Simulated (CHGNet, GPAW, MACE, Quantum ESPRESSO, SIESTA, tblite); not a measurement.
## Running LaC2 with scattered vacancies (105 atoms) with SIESTA

Aim: run LaC2 with scattered vacancies (105 atoms) in SIESTA and see how near its forces come to a plane-wave reference.

Calculated with SIESTA 5.4.2; the method is named at each step.

## 1. The structure

The cell holds 105 atoms: 35 La and 70 C. Cell: a = 11.802 Å, b = 11.802 Å, c = 13.144 Å, α = 90.0°, β = 90.0°, γ = 90.0°. It derives from LaC2 (I4/mmm (measured, COD)), repeated 3×3×2. I4/mmm (COD entry) LaC2 (cell 3.934, 3.934, 6.572, 90, 90, 90), 3 x 3 x 2 conventional cells, 1 La, 2 C removed at random; not relaxed, displaced by a Gaussian of 0.02 Å. Then every atom was moved at random, 0.02 Å r.m.s. a Cartesian component.

The yardstick, on the same geometry:

```
method                 : Kohn-Sham DFT, PBE, SSSP efficiency 1.3.0 pseudopotentials, plane waves (Quantum ESPRESSO 7.5); sssp-pbe-1.3.0-efficiency, cutoffs 60/480 Ry, Γ point
r.m.s. force component : 1.267 eV/Å
longest force          : 7.428 eV/Å
pressure               : 1.658 GPa
time                   : 16 min on 4 MPI ranks of Arm Neoverse V2, shared host
CPU time               : 64 min
```

## 2. PBE, DZP, shift 0.01 Ry, mesh 300 Ry

Method: Kohn-Sham DFT, PBE, PseudoDojo 0.4.1 norm-conserving pseudopotentials (converted to PSML), numerical atomic orbitals (DZP), diagonalisation.

The .psml files are PseudoDojo norm-conserving potentials that we converted to this format, checked against plane waves on the same files for H, C, O, Si, Ge and Ca alone.

File input.fdf:

```
SystemLabel cell
NumberOfAtoms 105
NumberOfSpecies 2
%block ChemicalSpeciesLabel
  1 57 La
  2 6 C
%endblock ChemicalSpeciesLabel
LatticeConstant 1.0 Ang
%block LatticeVectors
  11.80200 0.00000 0.00000
  0.00000 11.80200 0.00000
  0.00000 0.00000 13.14400
%endblock LatticeVectors
PAO.BasisSize DZP
PAO.EnergyShift 0.01 Ry
XC.Functional GGA
XC.Authors PBE
MeshCutoff 300 Ry
%block kgrid_Monkhorst_Pack
  1 0 0 0.0
  0 1 0 0.0
  0 0 1 0.0
%endblock kgrid_Monkhorst_Pack
SolutionMethod diagon
OccupationFunction FD
ElectronicTemperature 580 K
SCF.Mixer.Method Pulay
SCF.Mixer.Weight 0.05
SCF.Mixer.History 8
SCF.Mix Hamiltonian
MaxSCFIterations 300
SCF.DM.Tolerance 1e-04
SCF.H.Tolerance 1.0e-3 eV
WriteForces T
Write.HirshfeldPop T
Write.VoronoiPop T
Write.DM F
Write.H F
XML.Write F
AtomicCoordinatesFormat Fractional
%block AtomicCoordinatesAndAtomicSpecies
  0.00162 0.00128 0.99856 1
  0.17071 0.16917 0.24982 1
  0.99867 0.99958 0.20267 2
  0.99916 0.99904 0.30038 2
  0.16683 0.16930 0.45013 2
  0.16679 0.17093 0.04973 2
  0.00004 0.99851 0.50054 1
  0.16392 0.16845 0.74932 1
  0.00025 0.99857 0.70180 2
  0.00152 0.00313 0.80062 2
  0.16702 0.16802 0.95524 2
  0.16563 0.16776 0.55069 2
  0.99937 0.33057 0.00117 1
  0.16370 0.50222 0.25163 1
  0.99978 0.33358 0.20091 2
  0.00174 0.33371 0.29591 2
  0.16304 0.50039 0.45081 2
  0.16526 0.49794 0.04804 2
  0.00088 0.33474 0.49798 1
  0.16472 0.49620 0.74818 1
  0.99684 0.33188 0.70162 2
  0.00188 0.33359 0.79824 2
  0.16529 0.50318 0.94868 2
  0.16179 0.49949 0.54776 2
  0.99709 0.66380 0.00357 1
  0.16625 0.83442 0.25198 1
  0.00051 0.66290 0.19797 2
  0.00226 0.66630 0.29670 2
  0.16849 0.83599 0.44615 2
  0.16511 0.83501 0.05255 2
  0.99927 0.66218 0.49998 1
  0.16519 0.83384 0.75211 1
  0.99961 0.66671 0.70439 2
  0.99749 0.66958 0.80146 2
  0.16044 0.83217 0.95373 2
  0.16803 0.83702 0.55170 2
  0.50179 0.16780 0.24894 1
  0.33147 0.99766 0.20105 2
  0.33377 0.99763 0.30037 2
  0.50082 0.16934 0.44877 2
  0.50332 0.17178 0.04723 2
  0.33501 0.00006 0.49909 1
  0.49860 0.16923 0.74874 1
  0.33468 0.99796 0.70021 2
  0.50097 0.16309 0.95345 2
  0.50355 0.16762 0.54621 2
  0.33660 0.33625 0.99867 1
  0.50250 0.50051 0.24724 1
  0.32845 0.33159 0.20102 2
  0.33018 0.33107 0.30175 2
  0.50293 0.49851 0.45593 2
  0.49636 0.49743 0.04864 2
  0.33833 0.33131 0.50242 1
  0.49517 0.49913 0.74900 1
  0.33376 0.33028 0.70300 2
  0.33462 0.33315 0.79685 2
[... 45 atom lines left out ...]
  0.66556 0.66410 0.70126 2
  0.66398 0.66386 0.79743 2
  0.83353 0.83417 0.95207 2
  0.83220 0.82912 0.54676 2
%endblock AtomicCoordinatesAndAtomicSpecies
```

On the command line:

```
OMP_NUM_THREADS=1 mpirun -np 4 siesta < input.fdf > output.txt
```

Log:

```text
Version         : 5.4.2
reinit: System Name:
reinit: System Label: cell
initatom: Reading input for the pseudopotentials and atomic orbitals ----------
Species number:   1 Atomic number:   57 Label: La
Species number:   2 Atomic number:    6 Label: C
Ground state valence configuration (from tables):   6s02  6p00  5d01  4f00
Ground state valence configuration (from tables):   2s02  2p02  3d00  4f00
---- Processing specs for species: La
GGA--PBE XC_GGA_X_PBE--XC_GGA_C_PBE pb
Semicore shell(s) with  8 electrons included in the valence for La
---- Processing specs for species: C
GGA--PBE XC_GGA_X_PBE--XC_GGA_C_PBE pb
Semicore shell(s): 5s 5p
Fallback to non-perturbative polarization scheme for La
Please see the manual if this is not desired in principle
C pseudopotential only contains V_ls up to l=1 -- lmxkb reset.
Using PAO.SplitTailNorm
%block ChemicalSpeciesLabel
    1   57 La                      # Species index, atomic number, species label
    2    6 C                       # Species index, atomic number, species label
%endblock ChemicalSpeciesLabel
%block PAO.Basis                 # Define Basis set
La                    5                    # Species label, number of l-shells
 n=5   0   1                         # n, l, Nzeta
   3.782
   1.000
 n=6   0   2                         # n, l, Nzeta
   8.773      6.742
   1.000      1.000
 n=5   1   1                         # n, l, Nzeta
   4.413
   1.000
 n=6   1   1                         # n, l, Nzeta
   8.773
   1.000
 n=5   2   2                         # n, l, Nzeta
   7.224      5.248
   1.000      1.000
C                     2                    # Species label, number of l-shells
 n=2   0   2                         # n, l, Nzeta
   4.484      3.048
   1.000      1.000
 n=2   1   2 P   1                   # n, l, Nzeta, Polarization, NzetaPol
   5.436      3.692
   1.000      1.000
%endblock PAO.Basis
coor:   Atomic-coordinates input format  =     Fractional
siesta: System type = bulk
initatomlists: Number of atoms, orbitals, and projectors:    105  1575  1680
siesta: ******************** Simulation parameters ****************************
Total number of electrons:   665.000000
Total ionic charge:   665.000000
 Kpoints in:            1 . Kpoints trimmed:            1
siesta: k-grid: Number of k-points = 1
siesta: k-points from Monkhorst-Pack grid
siesta: k-cutoff (effective) =     5.901 Ang
siesta: k-point supercell and displacements
siesta: k-grid:     1     0     0      0.000
siesta: k-grid:     0     1     0      0.000
siesta: k-grid:     0     0     1      0.000
                     ====================================
                        Single-point calculation
                     ====================================
outcell: Unit cell vectors (Ang):
       11.802000    0.000000    0.000000
        0.000000   11.802000    0.000000
        0.000000    0.000000   13.144000
outcell: Cell vector modules (Ang)   :   11.802000   11.802000   13.144000
outcell: Cell angles (23,13,12) (deg):     90.0000     90.0000     90.0000
outcell: Cell volume (Ang**3)        :   1830.7910
Gamma-point calculation with multiply-connected orbital pairs
Gamma-point calculation with multiply-connected orbital pairs
Folding of H and S implicitly performed
Folding of H and S implicitly performed
new_DM -- step:     1
Initializing Density Matrix...
Attempting to read DM from file... Failed...
DM filled with atomic data:
InitMesh: MESH = 128 x 128 x 144 = 2359296
InitMesh: Mesh cutoff (required, used) =   300.000   325.095 Ry
stepf: Fermi-Dirac step function
        iscf     Eharris(eV)        E_KS(eV)     FreeEng(eV)     dDmax    Ef(eV) dHmax(eV)
   scf:    1   -44521.585285   -44760.396828   -44760.917794  1.813118 -5.397232 17.733083
   scf:    2   -44814.462099   -44789.048229   -44789.527463  0.174497 -5.319969 10.210212
   scf:    3   -44851.524968   -44830.192817   -44830.663495  0.547423 -5.143855  8.070818
   scf:    4   -44839.023874   -44842.952867   -44843.412286  0.568371 -5.078770 11.357446
   scf:    5   -44867.583364   -44860.087425   -44860.403080  0.270069 -4.958275  2.843300
   scf:    6   -44861.413338   -44861.071533   -44861.387052  0.066693 -4.952215  1.090239
[...]
scf:   21   -44861.480302   -44861.480291   -44861.794060  0.000221 -4.972745  0.001823
   scf:   22   -44861.480311   -44861.480301   -44861.794064  0.000161 -4.972644  0.000579
   scf:   23   -44861.480306   -44861.480303   -44861.794064  0.000040 -4.972619  0.000532
SCF Convergence by DM+H criterion
max |DM_out - DM_in|         :     0.0000397036
max |H_out - H_in|      (eV) :     0.0005318896
SCF cycle converged after 23 iterations
Using DM_out to compute the final energy and forces
siesta: E_KS(eV) =           -44861.4803
siesta: E_KS - E_eggbox =    -44861.4803
siesta: Atomic forces (eV/Ang):
     1    0.539221   -0.042402    0.276540
     2   -0.364735   -0.421573   -0.015968
     3    0.146739    0.048198   -2.197492
     4    0.127952    0.071476    1.984176
     5    0.165125   -0.235167    0.645531
     6   -0.139982    0.089927    4.343939
[...]
103   -0.107653   -0.103113    3.770391
   104   -0.075322   -0.032318   -3.932242
   105    0.080328    0.153186    3.912033
----------------------------------------
   Tot    0.007471   -0.019068   -0.028327
----------------------------------------
   Max   10.262542
   Res    1.793076    sqrt( Sum f_i^2 / 3N )
----------------------------------------
   Max   10.262542    constrained
Stress tensor Voigt[x,y,z,yz,xz,xy] (kbar):      -17.29      -17.43     -123.15       -1.96       -0.69       -0.36
(Free)E + p*V (eV/cell)   -44801.6632
Target enthalpy (eV/cell)   -44861.7941
siesta: Program's energy decomposition (eV):
siesta: Ebs     =    -11483.959381
siesta: Eions   =     67490.227137
siesta: Ena     =     15697.716315
siesta: Ekin    =     15089.447083
siesta: Enl     =      3580.076853
siesta: DEna    =       177.565327
siesta: DUscf   =        39.252269
siesta: Ex      =    -10935.223301
siesta: Ec      =     -1020.087713
siesta: Exc     =    -11955.311014
siesta: Eharris =    -44861.480306
siesta: Etot    =    -44861.480303
siesta: FreeEng =    -44861.794064
siesta: Final energy (eV):
siesta:  Band Struct. =  -11483.959381
siesta:       Kinetic =   15089.447083
siesta:       Hartree =    5701.207693
siesta:         Exch. =  -10935.223301
siesta:         Corr. =   -1020.087713
siesta:   Exch.-corr. =  -11955.311014
siesta:  Ion-electron =  -27711.640298
siesta:       Ion-ion =  -25985.183767
siesta:         Total =  -44861.480303
siesta:         Fermi =      -4.972619
siesta: Stress tensor (static) (eV/Ang**3):
siesta:    -0.010790   -0.000223   -0.000432
siesta:    -0.000223   -0.010876   -0.001221
siesta:    -0.000432   -0.001221   -0.076867
siesta: Cell volume =       1830.791009 Ang**3
siesta: Pressure (static):
siesta:                Solid            Molecule  Units
siesta:           0.00035772          0.00066262  Ry/Bohr**3
siesta:           0.03284422          0.06083884  eV/Ang**3
siesta:          52.62224847         97.47456462  kBar
    Orbital volume contribution        =          89.457298 eV
    (Free)E + p_basis*V_orbitals       =      -44772.336766 eV
    (Free)Eharris+ p_basis*V_orbitals  =      -44772.336768 eV
Hirshfeld Atomic Populations:
Atom #   charge [q] valence [e]  Species
     1     0.402113   10.597887  La
     2     0.364287   10.635713  La
     3    -0.176363    4.176363  C
     4    -0.173351    4.173351  C
     5    -0.172424    4.172424  C
     6    -0.173343    4.173343  C
     7     0.353804   10.646196  La
     8     0.342228   10.657772  La
     9    -0.166466    4.166466  C
    10    -0.171499    4.171499  C
[...]
13     0.373090   10.626910  La
    14     0.347467   10.652533  La
[...]
--------------------
 Total    -0.000044
Voronoi Atomic Populations:
Atom #   charge [q] valence [e]  Species
[...]
95     0.348762   10.651238  La
[...]
100     0.349578   10.650422  La
   101     0.341757   10.658243  La
[...]
103    -0.197276    4.197276  C
   104    -0.162874    4.162874  C
   105    -0.185336    4.185336  C
--------------------
 Total    -0.000043
```

Banners, paths, timers and routine set-up lines are dropped from the logs unmarked, and long logs keep their key lines alone; longer cuts are marked.

Numbers from this run, and their distance from the reference:

| Quantity | Value |
| --- | --- |
| r.m.s. force component | 1.793 eV/Å |
| r.m.s. difference of force components | 806.6 meV/Å |
| longest difference of force vectors | 2842 meV/Å |
| force difference over r.m.s. force | 63.66 % |
| slope of forces against the reference's | 1.299 |
| correlation of force components | 0.9177 |
| pressure | 5.262 GPa |
| pressure difference | 3.604 GPa |

This run lies far from the reference in forces at the same functional.

Length of the force difference by element (eV/Å):

```csv
element,atoms,mean,most
C,70,1.6,2.8
La,35,0.085,0.19
```

A closer look about C52, whose charge lies farthest from its element's mean: 10 atoms, nearest first, numbered in the order of the input, with positions taken from that point.

```csv
atom,x,y,z,distance (Å),bonds,Hirshfeld charge (e),Fx,Fy,Fz (eV/Å)
C52,0.00,0.00,0.00,0.00,5,-0.31,0.17,0.07,-1.01
La48,0.07,0.04,2.61,2.61,10,0.33,-0.52,-0.12,-0.94
La47,-1.89,-1.90,-0.66,2.76,9,0.36,0.41,0.12,0.57
La82,1.97,-1.91,-0.63,2.82,9,0.34,-0.46,0.76,0.48
La94,1.96,1.97,-0.69,2.87,9,0.34,-0.60,-0.53,0.56
La58,-1.93,2.05,-0.64,2.89,9,0.37,0.56,-0.18,0.58
C96,2.01,1.98,1.91,3.41,6,-0.16,0.16,0.26,2.85
C49,-1.98,-1.96,2.00,3.43,6,-0.16,0.20,0.07,0.75
C60,-1.92,2.03,1.99,3.43,6,-0.16,-0.13,0.03,1.15
C84,2.02,-1.94,2.02,3.46,6,-0.17,0.17,-0.20,0.23
```

Forces lie 64 % from the reference's.

The difference per atom is largest on C (1.6 eV/Å on average, against 0.085 on La).

## 3. PBE, TZP, shift 0.01 Ry, mesh 300 Ry

Method: Kohn-Sham DFT, PBE, PseudoDojo 0.4.1 norm-conserving pseudopotentials (converted to PSML), numerical atomic orbitals (TZP), diagonalisation.

Changes to input.fdf since step 2:

```diff
@@ -13,3 +13,3 @@
 %endblock LatticeVectors
-PAO.BasisSize DZP
+PAO.BasisSize TZP
 PAO.EnergyShift 0.01 Ry
```

Log:

```text
Version         : 5.4.2
reinit: System Name:
reinit: System Label: cell
initatom: Reading input for the pseudopotentials and atomic orbitals ----------
Species number:   1 Atomic number:   57 Label: La
Species number:   2 Atomic number:    6 Label: C
Ground state valence configuration (from tables):   6s02  6p00  5d01  4f00
[... lines left out ...]
        iscf     Eharris(eV)        E_KS(eV)     FreeEng(eV)     dDmax    Ef(eV) dHmax(eV)
[... lines left out ...]
SCF Convergence by DM+H criterion
[... lines left out ...]
SCF cycle converged after 22 iterations
[... lines left out ...]
   Max    9.885300
[... lines left out ...]
   Max    9.885300    constrained
Stress tensor Voigt[x,y,z,yz,xz,xy] (kbar):      -18.96      -19.09     -111.04       -1.91       -0.69       -0.33
[... lines left out ...]
siesta: FreeEng =    -44866.315318
[... lines left out ...]
siesta:         Fermi =      -4.976209
[... lines left out ...]
siesta:           0.03101823          0.05662130  eV/Ang**3
siesta:          49.69668146         90.71731706  kBar
    Orbital volume contribution        =         112.243786 eV
    (Free)E + p_basis*V_orbitals       =      -44754.071532 eV
    (Free)Eharris+ p_basis*V_orbitals  =      -44754.071541 eV
Hirshfeld Atomic Populations:
Atom #   charge [q] valence [e]  Species
     1     0.407987   10.592013  La
     2     0.369786   10.630214  La
     3    -0.179142    4.179142  C
     4    -0.175945    4.175945  C
     5    -0.175454    4.175454  C
[...]
7     0.359532   10.640468  La
[...]
--------------------
 Total    -0.000036
Voronoi Atomic Populations:
Atom #   charge [q] valence [e]  Species
[...]
100     0.354542   10.645458  La
   101     0.347262   10.652738  La
[...]
104    -0.165087    4.165087  C
   105    -0.187886    4.187886  C
--------------------
 Total    -0.000036
```

Compared with the plane-wave run:

```
r.m.s. force component                  : 1.716 eV/Å
r.m.s. difference of force components   : 707.5 meV/Å
longest difference of force vectors     : 2464 meV/Å
force difference over r.m.s. force      : 55.84 %
slope of forces against the reference's : 1.262
correlation of force components         : 0.9313
pressure                                : 4.97 GPa
pressure difference                     : 3.312 GPa
```

This run lies far from the reference in forces at the same functional.

Against the first run (64 %), the force difference from the reference is 56 %, with 2065 basis functions against 1575: the larger basis brings the forces nearer.

The difference per atom is largest on C (1.4 eV/Å on average, against 0.079 on La).

(Part 1 of 2 ends here.)

[Also dropped from logs without a mark: logging warnings of Python, and SIESTA's first energy breakdown and zero terms.]

[Logs are printed without paths, hosts, clocks, repeated set-up lines and the standing remarks that a program may print on its own settings, such as how far it seeks lower states.]

[Hosts, paths, dates, database ids (printed as entryN), source tags and the programs' standing remarks are cut or masked in the printed files.]

[In the cut log the line «Semicore shell(s)» belongs to another species than the heading above it.]
